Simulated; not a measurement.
# TePb (Fm-3m): phonons against volume

Aim: how the vibrations of TePb shift with volume, and the expansion that follows.

Method: DFT LDA, scalar-relativistic, plane waves, PAW.

The experiments to compare with:

For PbTe, rocksalt (melt-grown single-crystal fragment, about 42 um across, 125 K), “Correlated local dipoles in PbTe” (2017, arxiv:1709.02863) gives, by single-crystal x-ray diffraction: lattice constant a (cubic lattice constant a at 125 K) 6.4397 ± 0.0001 Å.

This is a report of a sequence of runs, with most program output left out.

In doubt: the program warns that the response may not be converged on this k-mesh (steps 6, 8, 10), which bears on the force constants and all frequencies.

### 1. The structure

It takes space group Fm-3m (No. 225, cubic). Conventional cell: a = 6.462 Å, b = 6.462 Å, c = 6.462 Å, α = 90.00°, β = 90.00°, γ = 90.00°. Nearest to Te lie 6 Pb at 3.23 Å. Nearest to Pb lie 6 Te at 3.23 Å. Farther neighbours and most contacts between anions are not listed.

Structure file:

```cif
data_structure
_symmetry_space_group_name_H-M 'Fm-3m'
_symmetry_Int_Tables_number 225
_cell_length_a 6.4620
_cell_length_b 6.4620
_cell_length_c 6.4620
_cell_angle_alpha 90.000
_cell_angle_beta 90.000
_cell_angle_gamma 90.000
_cell_volume 269.84
loop_
_atom_site_label
_atom_site_type_symbol
_atom_site_symmetry_multiplicity
_atom_site_Wyckoff_symbol
_atom_site_fract_x
_atom_site_fract_y
_atom_site_fract_z
_atom_site_occupancy
Te1 Te 4 b 0.50000 0.00000 0.00000 1
Pb1 Pb 4 a 0.00000 0.00000 0.00000 1
```

### 2. A first coarse run

A cheap single point shows whether the cell is a metal or an insulator and how far it is from rest; that sets the k-mesh and the occupations of what follows.

File input.yaml:

```yaml
crystal:
  lattice:
    - [0.0, 3.231, 3.231]
    - [3.231, 0.0, 3.231]
    - [3.231, 3.231, 0.0]
  atoms:
    - { symbol: Te, position: [0.5, 0.5, 0.5] }
    - { symbol: Pb, position: [0.0, 0.0, 0.0] }
kpoints:
  mp_grid: { grid: [6, 6, 6] }
hamiltonian:
  xc: lda
scf:
  occupations: { method: gaussian, width: 0.1 }
output:
  forces: true
  stress: true
  eigenvalues: true
```

The run is started by

```console
$ dft run input.yaml --threads 4 --pin off --max-ram 8192MiB --backend cpu --events-out ev --progress --plain --runs-dir out
```

Elapsed: 0.93 s, on 4 threads of Arm Neoverse V2, shared host; peak memory 0.32 GiB; 1.7 s of CPU time.

Numbers from this step:

- pressure: -1.704 GPa
- volume per atom: 33.73 Å³
- gap on the k-mesh: 0.6505 eV

The start is under -1.7 GPa at this level and looks like an insulator or semiconductor on this mesh.

### 3. Relaxation

Phonons are second derivatives about a minimum, so cell and atoms are relaxed first, inside the symmetry of the start.

input.yaml, the sections that differ from step 2:

```yaml
kpoints:
  mp_grid: { grid: [8, 8, 8] }
scf:
  occupations: { method: gaussian, width: 0.02 }
relax:
  adjacent_minimum: "off"
  f_tol: 0.005
  max_steps: 80
  cell: { stress_tol: 0.05 }
# crystal, hamiltonian, output: as in step 2
```

It took 2.3 s on 4 threads; peak memory 0.38 GiB; 7.8 s of CPU time.

The steps of the relaxation:

| step | energy less that of the first step (eV) | largest force component (eV/Å) | pressure (GPa) | volume (Å³) |
| --- | --- | --- | --- | --- |
| 1 | 0.0000 | 0.0000 | -1.71 | 67.46 |
| 2 | -0.0127 | 0.0000 | 0.68 | 64.07 |
| 3 | -0.0143 | 0.0000 | -0.05 | 65.00 |
| 4* | -0.0139 | 0.0000 | -0.05 | 65.00 |

Relaxation steps marked * repeat the geometry before them on a plane-wave basis chosen anew for their cell, so energy and pressure can jump there.

The run keeps the 48 symmetry operations that it works with, so distortions that break them were not tested.

| conventional cell, symmetrised | before | after | change |
| --- | --- | --- | --- |
| a (Å) | 6.462 | 6.382 | -1.2 % |
| b (Å) | 6.462 | 6.382 | -1.2 % |
| c (Å) | 6.462 | 6.382 | -1.2 % |
| volume (Å³/atom) | 33.73 | 32.50 | -3.6 % |

Final coordinates:

```
Te Pb
1.0
     0.00000    3.19122    3.19122
     3.19122    0.00000    3.19122
     3.19122    3.19122    0.00000
Te Pb
1 1
Direct
  0.50000 0.50000 0.50000
  0.00000 0.00000 0.00000
```

This step gave:

- pressure: -0.04827 GPa
- gap on the k-mesh: 0.5721 eV
- volume per atom: 32.50 Å³

The relaxation ends with a pressure of -0.05 GPa.

### 4. A second relaxation

The relaxation is run once more from where the first one ended, as the script does after a large change of volume or of the gap, with mesh and occupations reviewed.

input.yaml, the sections that differ from step 3:

```yaml
crystal:
  lattice:
    - [0.0, 3.1912201821, 3.1912201821]
    - [3.1912201821, 0.0, 3.1912201821]
    - [3.1912201821, 3.1912201821, 0.0]
  atoms:
    - { symbol: Te, position: [0.5, 0.5, 0.5] }
    - { symbol: Pb, position: [0.0, 0.0, 0.0] }
kpoints:
  mp_grid: { grid: [10, 10, 10] }
output:
  forces: true
  stress: true
  eigenvalues: true
  write_density: true
  write_potential: true
  elf: true
  volumetric_format: npy
# hamiltonian, scf, relax: as in step 3
```

Elapsed: 2.7 s, on 4 threads; peak memory 0.4 GiB.

Little changed from the start: no atom moved by 0.005 Å and no cell edge by 0.1 %.

This step gave:

```yaml
pressure: 0.02586 GPa
gap_on_the_k_mesh: 0.5684 eV
volume_per_atom: 32.44 Å³
```

Valence density in the ac plane of the conventional cell at fractional y = 0.000, with atoms of Te and Pb within 0.2 Å of it. It is the smooth field of the valence electrons, not physical close to the nuclei.

Values in e/Å³, 10 rows by 16 columns, each cell a mean:
```
 5  3  1  0  0  0  2  6  8  3  1  0  0  0  2  4
 1  0  0  0  0  0  0  1  1  0  0  0  0  0  0  1
 0  0  0  0  0  0  0  0  0  0  0  0  0  0  0  0
 1  1  0  0  0  0  1  1  1  1  0  0  0  0  1  1
12  5  1  0  0  1  2  6  7  4  1  0  0  0  2  9
 8  3  1  0  0  0  2  4  5  3  1  0  0  0  2  6
 1  0  0  0  0  0  0  1  1  0  0  0  0  0  0  1
 0  0  0  0  0  0  0  0  0  0  0  0  0  0  0  0
 1  1  0  0  0  0  1  1  1  1  0  0  0  0  1  1
 7  4  1  0  0  0  2  9 12  5  1  0  0  1  2  6
```
Columns run along a (6.4 Å), rows up along c (6.4 Å), edges of the conventional cell, whose origin can differ from the input's. Atoms in or near the plane, at fractional coordinates: Te at (0.50, 0.00), Te at (0.00, 0.50), Pb at (0.00, 0.00), Pb at (0.50, 0.50).

Electrostatic potential energy in the ac plane of the conventional cell at fractional y = 0.000, with atoms of Te and Pb within 0.2 Å of it. With pseudopotentials it is smooth inside the atoms' cores, unlike the true potential.

Ten even steps from '_' (-32 eV) to '@' (34 eV), each cell a mean:
```
..__..++**++==++@@@@##--++**++--__..
____--++****++--++**====++****==..__
::==++********++==--==++********==--
++**************++++**************++
************************************
++++**********++++==++**********++++
----==******++--..__::==******++==--
%%++--++****==________::++****====##
@@%%--++**++::__..::____==**++--**@@
@@##--++**++--__....__..++**++==++@@
**====++****==..______--++****++--++
--==++********==--::==++********++==
++**************++++**************++
************************************
==++**********++++++++**********++++
__::==******++==------==******++--..
____::++****====##%%++--++****==____
::____==**++--**@@@@%%--++**++::__..
```
Columns run along a (6.4 Å; values clipped at the 3rd and 97th percentile), rows up along c (6.4 Å), edges of the conventional cell, whose origin can differ from the input's. Atoms in or near the plane, at fractional coordinates: Te at (0.50, 0.00), Te at (0.00, 0.50), Pb at (0.00, 0.00), Pb at (0.50, 0.50).

ELF in the ac plane of the conventional cell at fractional y = 0.000, with atoms of Te and Pb within 0.2 Å of it. It is the smooth field of the valence electrons, not physical close to the nuclei.

Values, 10 rows by 16 columns, each cell a mean:
```
0.13 0.29 0.38 0.28 0.44 0.59 0.43 0.19 0.15 0.32 0.55 0.55 0.30 0.34 0.36 0.18
0.36 0.34 0.26 0.16 0.25 0.51 0.58 0.56 0.55 0.58 0.57 0.36 0.16 0.21 0.31 0.35
0.45 0.41 0.30 0.15 0.10 0.18 0.29 0.36 0.37 0.33 0.23 0.11 0.11 0.24 0.37 0.44
0.48 0.54 0.59 0.44 0.21 0.25 0.36 0.37 0.36 0.37 0.30 0.20 0.31 0.57 0.58 0.50
0.09 0.25 0.53 0.56 0.32 0.35 0.34 0.10 0.06 0.23 0.39 0.29 0.46 0.59 0.39 0.11
0.15 0.32 0.55 0.55 0.30 0.34 0.36 0.18 0.13 0.29 0.38 0.28 0.44 0.59 0.43 0.19
0.55 0.58 0.57 0.36 0.16 0.21 0.31 0.35 0.36 0.34 0.26 0.16 0.25 0.51 0.58 0.56
0.37 0.33 0.23 0.11 0.11 0.24 0.37 0.44 0.45 0.41 0.30 0.15 0.10 0.18 0.29 0.36
0.36 0.37 0.30 0.20 0.31 0.57 0.58 0.50 0.48 0.54 0.59 0.44 0.21 0.25 0.36 0.37
0.06 0.23 0.39 0.29 0.46 0.59 0.39 0.11 0.09 0.25 0.53 0.56 0.32 0.35 0.34 0.10
```
Columns run along a (6.4 Å), rows up along c (6.4 Å), edges of the conventional cell, whose origin can differ from the input's. Atoms in or near the plane, at fractional coordinates: Te at (0.50, 0.00), Te at (0.00, 0.50), Pb at (0.00, 0.00), Pb at (0.50, 0.50).

### 5. Relaxing to small residual forces and stress

The thresholds are tightened for a last relaxation ahead of the phonons, and where mesh or smearing change with them the cell follows.

File input.yaml:

```yaml
crystal:
  lattice:
    - [0.0, 3.189363222, 3.189363222]
    - [3.189363222, 0.0, 3.189363222]
    - [3.189363222, 3.189363222, 0.0]
  atoms:
    - { symbol: Te, position: [0.5, 0.5, 0.5] }
    - { symbol: Pb, position: [0.0, 0.0, 0.0] }
kpoints:
  mp_grid: { grid: [12, 12, 12] }
hamiltonian:
  xc: lda
scf:
  occupations: { method: fixed }
output:
  forces: true
  stress: true
  eigenvalues: true
relax:
  adjacent_minimum: "off"
  f_tol: 0.001
  max_steps: 60
  cell: { stress_tol: 0.01 }
```

The job ended after 4.7 s (4 threads; peak memory 0.41 GiB).

Little changed from the start: no atom moved by 0.005 Å and no cell edge by 0.1 %.

Numbers from this step:

```
pressure          : 4.35e-5 GPa
gap on the k-mesh : 0.5695 eV
volume per atom   : 32.46 Å³
```

The residual pressure is 4.4e-5 GPa, small enough for phonons.

### 6. Phonons, V/V0 1

The same q-mesh and k-mesh are kept at every volume, so that much of their error can cancel in the differences.

File input.yaml:

```yaml
crystal:
  lattice:
    - [0.0, 3.1898925027, 3.1898925027]
    - [3.1898925027, 0.0, 3.1898925027]
    - [3.1898925027, 3.1898925027, 0.0]
  atoms:
    - { symbol: Te, position: [0.5, 0.5, 0.5] }
    - { symbol: Pb, position: [0.0, 0.0, 0.0] }
kpoints:
  mp_grid: { grid: [12, 12, 12] }
hamiltonian:
  xc: lda
scf:
  occupations: { method: fixed }
output:
  eigenvalues: true
phonons:
  method: dfpt
  dielectric: true
  rigid_motions: translations
  qmesh: [4, 4, 4]
  temperatures: { t_max: 1000, t_step: 50 }
  qpath:
    path:
      - [[0.0, 0.0, 0.0], [0.5, 0.0, 0.5], [0.625, 0.25, 0.625]]
      - [[0.375, 0.375, 0.75], [0.0, 0.0, 0.0], [0.5, 0.5, 0.5], [0.5, 0.25, 0.75], [0.5, 0.0, 0.5]]
    npoints: 10
```

Run time: 7.2 min. Hardware: 4 threads; peak memory 4.7 GiB.

Numbers from this step:

```yaml
gamma_frequencies: 0, 0, 0, 46.65, 46.65, 46.65 cm⁻¹ (negative: imaginary)
lowest_frequency_on_the_path: 0 cm⁻¹
zero_point_energy: 0.02666 eV/cell
point_group: m-3m
highest_frequency: 120.1 cm⁻¹
debye_temperature_from_the_second_moment: 142 K
```

LO-TO term included. Phonon branches along the path, in cm⁻¹:

| point | branch 1 | branch 2 | branch 3 | branch 4 | branch 5 | branch 6 |
| --- | --- | --- | --- | --- | --- | --- |
| Γ | 0 | 0 | 0 | 47 | 47 | 114 |
| halfway | 23 | 23 | 71 | 71 | 73 | 102 |
| X | 25 | 25 | 34 | 77 | 77 | 85 |
| halfway | 30 | 36 | 37 | 82 | 84 | 88 |
| U | 40 | 40 | 55 | 83 | 90 | 104 |
| jump to K | 40 | 40 | 55 | 83 | 90 | 104 |
| halfway | 28 | 51 | 70 | 80 | 97 | 114 |
| Γ | 0 | 0 | 0 | 47 | 47 | 114 |
| halfway | 40 | 40 | 58 | 93 | 93 | 120 |
| L | 59 | 59 | 93 | 100 | 100 | 109 |
| halfway | 46 | 50 | 74 | 94 | 98 | 106 |
| W | 34 | 34 | 68 | 83 | 83 | 100 |
| halfway | 30 | 38 | 46 | 82 | 84 | 94 |
| X | 25 | 25 | 34 | 77 | 77 | 85 |

The phonon density of states has structure finer than the step of the table below, so its rows give means over 5 cm⁻¹, whole bins alone (the curve runs from 0.5 to 120 cm⁻¹). Peaks (cm⁻¹: height): 37.5: 0.102, 83.5: 0.111, 98.5: 0.128, 107.5: 0.0758, 117.5: 0.0467.

Tetrahedra on 20 20 20, mean over bins of 1 cm⁻¹. Phonon density of states against wavenumber; means over each step:

| wavenumber (cm⁻¹) | phonon density of states (1/cm⁻¹/cell) |
| --- | --- |
| 5 | 9.1e-5 |
| 10 | 5.6e-4 |
| 15 | 0.00178 |
| 20 | 0.00598 |
| 25 | 0.0200 |
| 30 | 0.0522 |
| 35 | 0.0836 |
| 40 | 0.0895 |
| 45 | 0.0630 |
| 50 | 0.0585 |
| 55 | 0.0598 |
| 60 | 0.0308 |
| 65 | 0.0329 |
| 70 | 0.0531 |
| 75 | 0.0558 |
| 80 | 0.0778 |
| 85 | 0.0954 |
| 90 | 0.0750 |
| 95 | 0.0930 |
| 100 | 0.111 |
| 105 | 0.0625 |
| 110 | 0.0414 |
| 115 | 0.0263 |

Harmonic. Thermo, by row:

| T (K) | F_vib (meV/atom) | S (J/mol-atom/K) | C_V (J/mol-atom/K) |
| --- | --- | --- | --- |
| 0 | 13.33 | 0 | 0 |
| 50 | 10.75 | 13.28 | 17.49 |
| 100 | -0.07 | 27.46 | 22.62 |
| 150 | -16.9 | 36.91 | 23.86 |
| 200 | -37.9 | 43.85 | 24.33 |
| 250 | -62.09 | 49.31 | 24.55 |
| 300 | -88.84 | 53.79 | 24.66 |
| 350 | -117.7 | 57.6 | 24.74 |
| 400 | -148.4 | 60.91 | 24.79 |
| 450 | -180.8 | 63.83 | 24.82 |
| 500 | -214.6 | 66.44 | 24.84 |
| 550 | -249.6 | 68.81 | 24.86 |
| 600 | -285.8 | 70.98 | 24.87 |
| 650 | -323.1 | 72.97 | 24.88 |
| 700 | -361.4 | 74.81 | 24.89 |
| 750 | -400.7 | 76.53 | 24.9 |
| 800 | -440.7 | 78.14 | 24.9 |
| 850 | -481.6 | 79.65 | 24.91 |
| 900 | -523.3 | 81.07 | 24.91 |
| 950 | -565.6 | 82.42 | 24.91 |
| 1000 | -608.7 | 83.69 | 24.92 |

Phonopy on the run's constants, 15x15x15 mesh, Gaussian sigma 2.0 cm⁻¹. Modes against wavenumber; read off at these points; values in 1/cm⁻¹/cell:

| wavenumber (cm⁻¹) | Pb | Te |
| --- | --- | --- |
| -5.0 | 5.6e-6 | 0 |
| 0.0 | 1.1e-4 | 6.9e-5 |
| 5.0 | 4.4e-6 | 4.4e-6 |
| 10.0 | 3.8e-4 | 1.7e-4 |
| 15.0 | 0.00130 | 5.7e-4 |
| 20.0 | 0.00523 | 0.00182 |
| 25.0 | 0.0164 | 0.00498 |
| 30.0 | 0.0410 | 0.0113 |
| 35.0 | 0.0663 | 0.0162 |
| 37.9 | 0.077 | 0.0166 |
| 40.0 | 0.0718 | 0.0142 |
| 45.0 | 0.0539 | 0.00919 |
| 50.0 | 0.0509 | 0.00715 |
| 55.0 | 0.0528 | 0.00660 |
| 60.0 | 0.0267 | 0.00588 |
| 65.0 | 0.0248 | 0.0106 |
| 70.0 | 0.0343 | 0.0161 |
| 71.4 | 0.0351 | 0.0186 |
| 75.0 | 0.0299 | 0.0257 |
| 80.0 | 0.0282 | 0.0536 |
| 85.0 | 0.0228 | 0.0656 |
| 90.0 | 0.0177 | 0.0585 |
| 95.0 | 0.0159 | 0.0748 |
| 98.5 | 0.0168 | 0.0992 |
| 100.0 | 0.0145 | 0.0946 |
| 105.0 | 0.00714 | 0.0582 |
| 110.0 | 0.00583 | 0.0351 |
| 115.0 | 0.00660 | 0.0185 |
| 120.0 | 0.00363 | 0.00807 |
| 125.0 | 3.0e-5 | 6.0e-5 |
| 130.0 | 0 | 0 |

Born charge (rows field, columns displacement) (e), principal values of the symmetric part by kind of site:

| atom | atoms with these values | low | middle | high | mean |
| --- | --- | --- | --- | --- | --- |
| Te1 | 1 | -6.07 | -6.07 | -6.07 | -6.07 |
| Pb2 | 1 | 6.07 | 6.07 | 6.07 | 6.07 |

In full for Pb2:

```
6.07 0.00 0.00
0.00 6.07 0.00
0.00 0.00 6.07
```

ε∞:

```
32.90  0.00  0.00
 0.00 32.90  0.00
 0.00  0.00 32.90
```

No LO-TO term. Modes at Γ, with each element's share of the kinetic energy:

| mode | frequency (cm⁻¹) | symmetry | Te % | Pb % |
| --- | --- | --- | --- | --- |
| 1 | 0.0 | T1u | 38 | 62 |
| 2 | 0.0 | T1u | 38 | 62 |
| 3 | 0.0 | T1u | 38 | 62 |
| 4 | 46.6 | T1u | 62 | 38 |
| 5 | 46.6 | T1u | 62 | 38 |
| 6 | 46.6 | T1u | 62 | 38 |

Displacements in mode 6 (46.6 cm⁻¹), the largest set to 1:
```
Te1  0.25  1.00  0.60
Pb2 -0.15 -0.62 -0.37
```

No mode is imaginary beyond numerical noise at the solved wavevectors.

### 7. A cell at another volume, V/V0 1.015

Symmetry fixes every atom, so a single point at the scaled cell gives the energy and pressure of this member.

The cell differs from the one that the last finished run ended in (a 4.511 → 4.534 Å, b 4.511 → 4.534 Å, c 4.511 → 4.534 Å).

input.yaml, the sections that differ from step 6:

```yaml
crystal:
  lattice:
    - [0.0, 3.2057628759, 3.2057628759]
    - [3.2057628759, 0.0, 3.2057628759]
    - [3.2057628759, 3.2057628759, 0.0]
  atoms:
    - { symbol: Te, position: [0.5, 0.5, 0.5] }
    - { symbol: Pb, position: [0.0, 0.0, 0.0] }
output:
  forces: true
  stress: true
  eigenvalues: true
# kpoints, hamiltonian, scf: as in step 6
# phonons: removed
```

Wall time 1.2 s (4 threads); peak memory 0.4 GiB; 4.1 s of CPU time.

Numbers from this step:

```yaml
pressure: -0.7014 GPa
gap_on_the_k_mesh: 0.6022 eV
volume_per_atom: 32.95 Å³
```

At this level the gap is 0.60 eV on the k-mesh of the self-consistent run, which can miss the band edges.

### 8. Lattice dynamics at this volume, V/V0 1.015

Phonons at this volume give one point of F(V, T); meshes stay fixed along the series.

input.yaml, the sections that differ from step 7:

```yaml
output:
  eigenvalues: true
phonons:
  method: dfpt
  dielectric: true
  rigid_motions: translations
  qmesh: [4, 4, 4]
  temperatures: { t_max: 1000, t_step: 50 }
  qpath:
    path:
      - [[0.0, 0.0, 0.0], [0.5, 0.0, 0.5], [0.625, 0.25, 0.625]]
      - [[0.375, 0.375, 0.75], [0.0, 0.0, 0.0], [0.5, 0.5, 0.5], [0.5, 0.25, 0.75], [0.5, 0.0, 0.5]]
    npoints: 10
# crystal, kpoints, hamiltonian, scf: as in step 7
```

It took 7.4 min on 4 threads; peak memory 4.7 GiB; 29 min of CPU time.

LO-TO term included. The phonon branches at the labelled points (cm⁻¹):

| point | branch 1 | branch 2 | branch 3 | branch 4 | branch 5 | branch 6 |
| --- | --- | --- | --- | --- | --- | --- |
| Γ | 0 | 0 | 0 | 40 | 40 | 111 |
| halfway | 23 | 23 | 66 | 66 | 71 | 100 |
| X | 25 | 25 | 34 | 72 | 72 | 80 |
| halfway | 30 | 36 | 37 | 77 | 80 | 84 |
| U | 39 | 40 | 54 | 78 | 86 | 100 |
| jump to K | 39 | 40 | 54 | 78 | 86 | 100 |
| halfway | 29 | 49 | 68 | 76 | 94 | 112 |
| Γ | 0 | 0 | 0 | 40 | 40 | 111 |
| halfway | 39 | 39 | 57 | 90 | 90 | 117 |
| L | 57 | 57 | 91 | 98 | 98 | 107 |
| halfway | 45 | 49 | 72 | 90 | 95 | 104 |
| W | 34 | 34 | 66 | 78 | 78 | 98 |
| halfway | 30 | 37 | 45 | 77 | 79 | 90 |
| X | 25 | 25 | 34 | 72 | 72 | 80 |

No mode is imaginary beyond numerical noise at the solved wavevectors. The highest zone-centre mode (no LO–TO term) moved by -13.6 % for a volume change of +1.5 %.

### 9. Single point at a scaled cell, V/V0 0.985

The cell differs from the one that the last finished run ended in (a 4.534 → 4.489 Å, b 4.534 → 4.489 Å, c 4.534 → 4.489 Å).

input.yaml, the sections that differ from step 8:

```yaml
crystal:
  lattice:
    - [0.0, 3.1738626216, 3.1738626216]
    - [3.1738626216, 0.0, 3.1738626216]
    - [3.1738626216, 3.1738626216, 0.0]
  atoms:
    - { symbol: Te, position: [0.5, 0.5, 0.5] }
    - { symbol: Pb, position: [0.0, 0.0, 0.0] }
output:
  forces: true
  stress: true
  eigenvalues: true
# kpoints, hamiltonian, scf: as in step 8
# phonons: removed
```

Wall time 1.2 s (4 threads); peak memory 0.39 GiB.

The run ends at a pressure of 0.76 GPa.

### 10. Lattice dynamics at this volume, V/V0 0.985

input.yaml, the sections that differ from step 9:

```yaml
output:
  eigenvalues: true
phonons:
  method: dfpt
  dielectric: true
  rigid_motions: translations
  qmesh: [4, 4, 4]
  temperatures: { t_max: 1000, t_step: 50 }
  qpath:
    path:
      - [[0.0, 0.0, 0.0], [0.5, 0.0, 0.5], [0.625, 0.25, 0.625]]
      - [[0.375, 0.375, 0.75], [0.0, 0.0, 0.0], [0.5, 0.5, 0.5], [0.5, 0.25, 0.75], [0.5, 0.0, 0.5]]
    npoints: 10
# crystal, kpoints, hamiltonian, scf: as in step 9
```

It took 6.6 min on 4 threads; peak memory 4.6 GiB.

LO-TO term included. Phonon branches along the path, in cm⁻¹:

| point | branch 1 | branch 2 | branch 3 | branch 4 | branch 5 | branch 6 |
| --- | --- | --- | --- | --- | --- | --- |
| Γ | 0 | 0 | 0 | 52 | 52 | 116 |
| halfway | 23 | 23 | 76 | 76 | 76 | 104 |
| X | 25 | 25 | 34 | 82 | 82 | 89 |
| halfway | 30 | 36 | 37 | 86 | 89 | 92 |
| U | 40 | 41 | 56 | 87 | 94 | 107 |
| jump to K | 40 | 41 | 56 | 87 | 94 | 107 |
| halfway | 28 | 53 | 72 | 85 | 100 | 117 |
| Γ | 0 | 0 | 0 | 52 | 52 | 116 |
| halfway | 42 | 42 | 59 | 96 | 96 | 123 |
| L | 62 | 62 | 95 | 103 | 103 | 112 |
| halfway | 47 | 51 | 76 | 97 | 102 | 109 |
| W | 34 | 34 | 70 | 87 | 87 | 103 |
| halfway | 30 | 37 | 47 | 86 | 89 | 98 |
| X | 25 | 25 | 34 | 82 | 82 | 89 |

No mode is imaginary beyond numerical noise at the solved wavevectors. The highest zone-centre mode (no LO–TO term) moved by +12.6 % for a volume change of -1.5 %.

[end of part 1 of 2]

[Logs are printed without paths, hosts, clocks, repeated set-up lines and the standing remarks that a program may print on its own settings, such as how far it seeks lower states.]

[Hosts, paths, dates, database ids (printed as entryN), source tags and the programs' standing remarks are cut or masked in the printed files.]

[A step with changed settings may run another functional than the one named; its input shows which.]

[Pressures of single members of a volume series are the stress at the run's cutoff; with an incomplete basis they can lie off −dE/dV of the same runs, and they are not shown converged.]
